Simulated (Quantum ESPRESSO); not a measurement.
# KCl (Fm-3m): a volume series of phonon spectra

Wanted: mode Grüneisen parameters of KCl and a free-energy fit over volumes.

Measurements to reproduce:
- volume expansion coefficient 111.3 1e-6/K and heat capacity C_P per formula unit 51.7 J/mol/K near room temperature (given in “High-Throughput Prediction of Finite-Temperature Properties using the Quasi-Harmonic Approximation”, 2016, arXiv:1603.06924)
- volume expansion coefficient 114.9 1e-6/K near room temperature (given in “Descriptors for thermal expansion in solids”, 2017, arXiv:1701.03966)

Method: DFT PBE+D3(BJ), scalar-relativistic, plane waves, GBRV ultrasoft pseudopotentials, in Quantum ESPRESSO 7.5.

### Step 1. The structure

It takes space group Fm-3m (No. 225, cubic). The conventional cell has a = 6.293 Å, b = 6.293 Å, c = 6.293 Å, α = 90.00°, β = 90.00°, γ = 90.00°. Nearest to K lie 6 Cl at 3.15 Å. Nearest to Cl lie 6 K at 3.15 Å. Farther neighbours and most contacts between anions are not listed.

### Step 2. Probe on a coarse mesh

Before spending time, one coarse run tells the gap and the pressure of the starting cell.

File probe.in:

```
&CONTROL
  calculation = 'scf'
  prefix      = 'x'
  outdir      = './tmp'
  pseudo_dir  = './pseudo'
  tprnfor     = .true.
  tstress     = .true.
  verbosity   = 'high'
/
&SYSTEM
  ibrav           = 0
  nat             = 2
  ntyp            = 2
  ecutwfc         = 40.0
  ecutrho         = 240.0
  occupations     = 'smearing'
  smearing        = 'gaussian'
  degauss         = 0.01
  vdw_corr        = 'grimme-d3'
  dftd3_version   = 4
  dftd3_threebody = .false.
/
&ELECTRONS
  conv_thr         = 1.0d-07
  mixing_beta      = 0.7
  electron_maxstep = 100
/
ATOMIC_SPECIES
 K      39.0983  K.upf
 Cl     35.4500  Cl.upf
CELL_PARAMETERS angstrom
     0.000000000    3.146470000    3.146470000
     3.146470000    0.000000000    3.146470000
     3.146470000    3.146470000    0.000000000
ATOMIC_POSITIONS crystal
 K      0.000000000   0.000000000   0.000000000
 Cl     0.500000000   0.500000000   0.500000000
K_POINTS automatic
 6 6 6 0 0 0
```

On the command line:

```bash
OMP_NUM_THREADS=1 mpirun -n 8 pw.x -nk 8 -in probe.in > probe.out
```

The log of the run:

```text
Program PWSCF v.7.5

     This program is part of the open-source Quantum ESPRESSO suite
     for quantum simulation of materials; please cite
         "P. Giannozzi et al., J. Phys.:Condens. Matter 21 395502 (2009);
         "P. Giannozzi et al., J. Phys.:Condens. Matter 29 465901 (2017);
         "P. Giannozzi et al., J. Chem. Phys. 152 154105 (2020);
     in publications or presentations arising from this work. More details at

     Message from routine setup:
     using ibrav=0 with symmetry is DISCOURAGED, use correct ibrav instead

     G-vector sticks info
     --------------------
     sticks:   dense  smooth     PW     G-vecs:    dense   smooth      PW
     Sum        1159     769    241                26469    14331    2421

     Using Slab Decomposition

     bravais-lattice index     =            0
     lattice parameter (alat)  =       8.4089  a.u.
     unit-cell volume          =     420.4336 (a.u.)^3
     number of atoms/cell      =            2
     number of atomic types    =            2
     number of electrons       =        16.00
     number of Kohn-Sham states=           12
     kinetic-energy cutoff     =      40.0000  Ry
     charge density cutoff     =     240.0000  Ry
     scf convergence threshold =      1.0E-07
     mixing beta               =       0.7000
     number of iterations used =            8  plain     mixing
     Exchange-correlation=  SLA  PW   PBX  PBC
                           (   1   4   3   4   0   0   0)

     celldm(1)=   8.408867  celldm(2)=   0.000000  celldm(3)=   0.000000
     celldm(4)=   0.000000  celldm(5)=   0.000000  celldm(6)=   0.000000

     crystal axes: (cart. coord. in units of alat)
               a(1) = (   0.000000   0.707107   0.707107 )
               a(2) = (   0.707107   0.000000   0.707107 )
               a(3) = (   0.707107   0.707107   0.000000 )

     reciprocal axes: (cart. coord. in units 2 pi/alat)
               b(1) = ( -0.707107  0.707107  0.707107 )
               b(2) = (  0.707107 -0.707107  0.707107 )
               b(3) = (  0.707107  0.707107 -0.707107 )

     PseudoPot. # 1 for K  read from file:
     ./pseudo/K.upf
     Pseudo is Ultrasoft + core correction, Zval =  9.0
     Using radial grid of  841 points,  6 beta functions with:
                l(1) =   0
                l(2) =   0
                l(3) =   1
                l(4) =   1
                l(5) =   2
                l(6) =   2
     Q(r) pseudized with  6 coefficients,  rinner =    1.500   1.500   1.500
                                                       1.500   1.500

     PseudoPot. # 2 for Cl read from file:
     ./pseudo/Cl.upf
     Pseudo is Ultrasoft + core correction, Zval =  7.0
     Using radial grid of  909 points,  6 beta functions with:
                l(1) =   0
                l(2) =   0
                l(3) =   1
                l(4) =   1
                l(5) =   2
                l(6) =   2
     Q(r) pseudized with  8 coefficients,  rinner =    1.300   1.300   1.300
                                                       1.300   1.300

     atomic species   valence    mass     pseudopotential
     K                 9.00    39.09830     K ( 1.00)
     Cl                7.00    35.45000     Cl( 1.00)

     48 Sym. Ops., with inversion, found

                                    s                        frac. trans.

      isym =  1     identity

 cryst.   s( 1) = (     1          0          0      )
                  (     0          1          0      )
                  (     0          0          1      )

 cart.    s( 1) = (  1.0000000 -0.0000000  0.0000000 )
                  ( -0.0000000  1.0000000  0.0000000 )
                  ( -0.0000000  0.0000000  1.0000000 )

      isym =  2     180 deg rotation - cart. axis [0,0,1]

 cryst.   s( 2) = (     0          1         -1      )
                  (     1          0         -1      )
                  (     0          0         -1      )

 cart.    s( 2) = ( -1.0000000  0.0000000  0.0000000 )
                  (  0.0000000 -1.0000000  0.0000000 )
                  (  0.0000000 -0.0000000  1.0000000 )

      isym =  3     180 deg rotation - cart. axis [0,1,0]

 cryst.   s( 3) = (     0         -1          1      )
                  (     0         -1          0      )
                  (     1         -1          0      )

 cart.    s( 3) = ( -1.0000000 -0.0000000 -0.0000000 )
                  (  0.0000000  1.0000000 -0.0000000 )
                  (  0.0000000  0.0000000 -1.0000000 )

      isym =  4     180 deg rotation - cart. axis [1,0,0]

 cryst.   s( 4) = (    -1          0          0      )
                  (    -1          0          1      )
                  (    -1          1          0      )

 cart.    s( 4) = (  1.0000000  0.0000000 -0.0000000 )
                  ( -0.0000000 -1.0000000 -0.0000000 )
                  ( -0.0000000 -0.0000000 -1.0000000 )

      isym =  5     180 deg rotation - cart. axis [1,1,0]

 cryst.   s( 5) = (    -1          0          1      )
[...]
cart.    s( 5) = ( -0.0000000  1.0000000 -0.0000000 )
[...]
isym =  6     180 deg rotation - cart. axis [1,-1,0]

 cryst.   s( 6) = (     0         -1          0      )
[...]
cart.    s( 6) = (  0.0000000 -1.0000000 -0.0000000 )
[...]
isym =  7      90 deg rotation - cart. axis [0,0,-1]

 cryst.   s( 7) = (     0          1          0      )
[...]
cart.    s( 7) = (  0.0000000  1.0000000  0.0000000 )
[...]
isym =  8      90 deg rotation - cart. axis [0,0,1]

 cryst.   s( 8) = (     1          0         -1      )
[...]
cart.    s( 8) = ( -0.0000000 -1.0000000  0.0000000 )
[...]
isym =  9     180 deg rotation - cart. axis [1,0,1]

 cryst.   s( 9) = (    -1          1          0      )
[...]
cart.    s( 9) = (  0.0000000  0.0000000  1.0000000 )
[...]
isym = 10     180 deg rotation - cart. axis [-1,0,1]

 cryst.   s(10) = (     0          0         -1      )
[...]
cart.    s(10) = ( -0.0000000  0.0000000 -1.0000000 )
[...]
isym = 11      90 deg rotation - cart. axis [0,1,0]

 cryst.   s(11) = (     0          0          1      )
[...]
cart.    s(11) = ( -0.0000000 -0.0000000  1.0000000 )
[...]
isym = 12      90 deg rotation - cart. axis [0,-1,0]

 cryst.   s(12) = (     1         -1          0      )
[...]
occupation numbers
     1.0000   1.0000   1.0000   1.0000   1.0000   1.0000   1.0000   1.0000
     0.0000   0.0000   0.0000   0.0000

          k = 0.3536 0.1179-0.1179 (  1804 PWs)   bands (ev):

   -26.2967 -11.3028  -9.7805  -9.7785  -9.6403   0.1958   0.6722   0.7195
     7.8409   8.4681  10.6914  10.8223

     occupation numbers
     1.0000   1.0000   1.0000   1.0000   1.0000   1.0000   1.0000   1.0000
     0.0000   0.0000   0.0000   0.0000

          k =-0.2357-0.4714 0.4714 (  1787 PWs)   bands (ev):

   -26.2932 -11.3425  -9.7933  -9.7782  -9.5882   0.0009   0.5248   0.5995
     8.5456   9.2349  11.1713  11.4624

     occupation numbers
     1.0000   1.0000   1.0000   1.0000   1.0000   1.0000   1.0000   1.0000
     0.0000   0.0000   0.0000   0.0000

          k =-0.1179-0.3536 0.3536 (  1800 PWs)   bands (ev):

   -26.2940 -11.3467  -9.8032  -9.7674  -9.5759   0.0230   0.5754   0.5841
     8.4973   9.1771  10.8178  10.9572

     occupation numbers
     1.0000   1.0000   1.0000   1.0000   1.0000   1.0000   1.0000   1.0000
     0.0000   0.0000   0.0000   0.0000

          k = 0.0000-0.2357 0.2357 (  1817 PWs)   bands (ev):

[...]
occupation numbers
[...]
k = 0.4714 0.0000-0.0000 (  1768 PWs)   bands (ev):

[...]
occupation numbers
[...]
k =-0.1179-0.5893 0.5893 (  1785 PWs)   bands (ev):

[...]
occupation numbers
[...]
k =-0.0000-0.4714 0.4714 (  1790 PWs)   bands (ev):

[...]
occupation numbers
[...]
k =-0.7071 0.0000 0.0000 (  1772 PWs)   bands (ev):

   -26.2909 -11.1193  -9.8988  -9.8125  -9.8125   0.2433   0.6761   0.6761
     7.4318   9.2391  10.9672  11.1019

     occupation numbers
     1.0000   1.0000   1.0000   1.0000   1.0000   1.0000   1.0000   1.0000
     0.0000   0.0000   0.0000   0.0000

          k =-0.2357-0.4714 0.7071 (  1806 PWs)   bands (ev):

   -26.2933 -11.2807  -9.8186  -9.7926  -9.6493   0.1463   0.5841   0.5984
     8.4164   8.7259  10.7929  11.5530

     occupation numbers
     1.0000   1.0000   1.0000   1.0000   1.0000   1.0000   1.0000   1.0000
     0.0000   0.0000   0.0000   0.0000

          k =-0.1179-0.3536 0.5893 (  1792 PWs)   bands (ev):

   -26.2916 -11.2680  -9.8339  -9.8154  -9.6430   0.1881   0.4618   0.5451
     8.8489   9.0897  10.6242  10.9075

     occupation numbers
     1.0000   1.0000   1.0000   1.0000   1.0000   1.0000   1.0000   1.0000
     0.0000   0.0000   0.0000   0.0000

          k =-0.7071 0.2357 0.0000 (  1786 PWs)   bands (ev):

   -26.2908 -11.1928  -9.8770  -9.8341  -9.7032   0.3287   0.4767   0.5416
     8.1532   9.8201   9.9655  11.0548

     occupation numbers
     1.0000   1.0000   1.0000   1.0000   1.0000   1.0000   1.0000   1.0000
     0.0000   0.0000   0.0000   0.0000

     the Fermi energy is     2.7689 ev

!    total energy              =     -90.59725547 Ry
     estimated scf accuracy    <          1.0E-08 Ry
     smearing contrib. (-TS)   =      -0.00000000 Ry
     internal energy E=F+TS    =     -90.59725547 Ry

     The total energy is F=E-TS. E is the sum of the following terms:
     one-electron contribution =     -30.29109504 Ry
     hartree contribution      =      19.99063447 Ry
     xc contribution           =     -18.60140075 Ry
     ewald contribution        =     -61.66688006 Ry
     DFT-D3 Dispersion         =      -0.02851409 Ry

     convergence has been achieved in   7 iterations

     negative rho (up, down):  1.455E-02 0.000E+00

     Forces acting on atoms (cartesian axes, Ry/au):

     atom    1 type  1   force =    -0.00000000   -0.00000000    0.00000000
     atom    2 type  2   force =    -0.00000000   -0.00000000    0.00000000
     The non-local contrib.  to forces
     atom    1 type  1   force =     0.00000000    0.00000000    0.00000000
     atom    2 type  2   force =    -0.00000000    0.00000000   -0.00000000
     The ionic contribution  to forces
     atom    1 type  1   force =     0.00000000    0.00000000    0.00000000
     atom    2 type  2   force =     0.00000000   -0.00000000    0.00000000
     The local contribution  to forces
     atom    1 type  1   force =     0.00000000    0.00000000    0.00000000
     atom    2 type  2   force =    -0.00000000   -0.00000000   -0.00000000
     The core correction contribution to forces
     atom    1 type  1   force =     0.00000000    0.00000000    0.00000000
     atom    2 type  2   force =    -0.00000000    0.00000000   -0.00000000
     The Hubbard contrib.    to forces
     atom    1 type  1   force =     0.00000000    0.00000000    0.00000000
     atom    2 type  2   force =     0.00000000    0.00000000    0.00000000
     The SCF correction term to forces
     atom    1 type  1   force =     0.00000000   -0.00000000   -0.00000000
     atom    2 type  2   force =     0.00000000   -0.00000000   -0.00000000

     DFT-D3 dispersion contribution to forces:
     atom    1 type  1   force =     0.00000000    0.00000000    0.00000000
     atom    2 type  2   force =    -0.00000000   -0.00000000   -0.00000000

     Total force =     0.000000     Total SCF correction =     0.000000

     DFT-D3 dispersion Force =     0.000000

     Computing stress (Cartesian axis) and pressure

     negative rho (up, down):  1.455E-02 0.000E+00
          total   stress  (Ry/bohr**3)                   (kbar)     P=       -8.96
  -0.00006093   0.00000000  -0.00000000           -8.96        0.00       -0.00
   0.00000000  -0.00006093  -0.00000000            0.00       -8.96       -0.00
  -0.00000000  -0.00000000  -0.00006093           -0.00       -0.00       -8.96

     kinetic stress (kbar)   6949.09     -0.00     -0.00
                                0.00   6949.09      0.00
                               -0.00      0.00   6949.09

     local   stress (kbar)  -5097.04     -0.00      0.00
                               -0.00  -5097.04      0.00
                                0.00      0.00  -5097.04

     nonloc. stress (kbar)   4816.59     -0.00      0.00
                               -0.00   4816.59      0.00
                                0.00      0.00   4816.59

     hartree stress (kbar)   2331.50     -0.00      0.00
                               -0.00   2331.50      0.00
                                0.00      0.00   2331.50

     exc-cor stress (kbar)   -346.87      0.00     -0.00
                                0.00   -346.87     -0.00
                               -0.00     -0.00   -346.87

     corecor stress (kbar)  -1460.02      0.00     -0.00
                                0.00  -1460.02     -0.00
                               -0.00     -0.00  -1460.02

     ewald   stress (kbar)  -7192.19      0.00      0.00
                                0.00  -7192.19      0.00
                                0.00      0.00  -7192.19

     hubbard stress (kbar)      0.00      0.00      0.00
                                0.00      0.00      0.00
                                0.00      0.00      0.00

     DFT-D   stress (kbar)    -10.03      0.00     -0.00
[...]
XDM     stress (kbar)      0.00      0.00      0.00
[...]
dft-nl  stress (kbar)      0.00      0.00      0.00
                                0.00      0.00      0.00
                                0.00      0.00      0.00

     TS-vdW  stress (kbar)      0.00      0.00      0.00
                                0.00      0.00      0.00
                                0.00      0.00      0.00

     MDB     stress (kbar)      0.00      0.00      0.00
                                0.00      0.00      0.00
                                0.00      0.00      0.00

     3D-RISM stress (kbar)      0.00      0.00      0.00
                                0.00      0.00      0.00
                                0.00      0.00      0.00

     Writing all to output data dir ./tmp/x.save/ :
     XML data file, charge density, pseudopotentials, collected wavefunctions

   JOB DONE.
```

Wall time 4 s (8 MPI ranks of Intel Xeon Platinum 8259CL at 2.50GHz (Skylake/Cascade Lake), shared host); 30 s of CPU time.

Numbers from this step:

```yaml
volume_per_atom: 31.15 Å³
pressure: -0.8960 GPa
gap_on_the_k_mesh: 5.188 eV
```

The start is under -0.90 GPa at this level and looks like an insulator or semiconductor on this mesh.

(Continued in part 2 of 9.)

[Logs are printed without paths, hosts, clocks, repeated set-up lines and the standing remarks that a program may print on its own settings, such as how far it seeks lower states.]

[Hosts, paths, dates, database ids (printed as entryN), source tags and the programs' standing remarks are cut or masked in the printed files.]

[A step with changed settings may run another functional than the one named; its input shows which.]

[Pressures of single members of a volume series are the stress at the run's cutoff; with an incomplete basis they can lie off −dE/dV of the same runs, and they are not shown converged.]
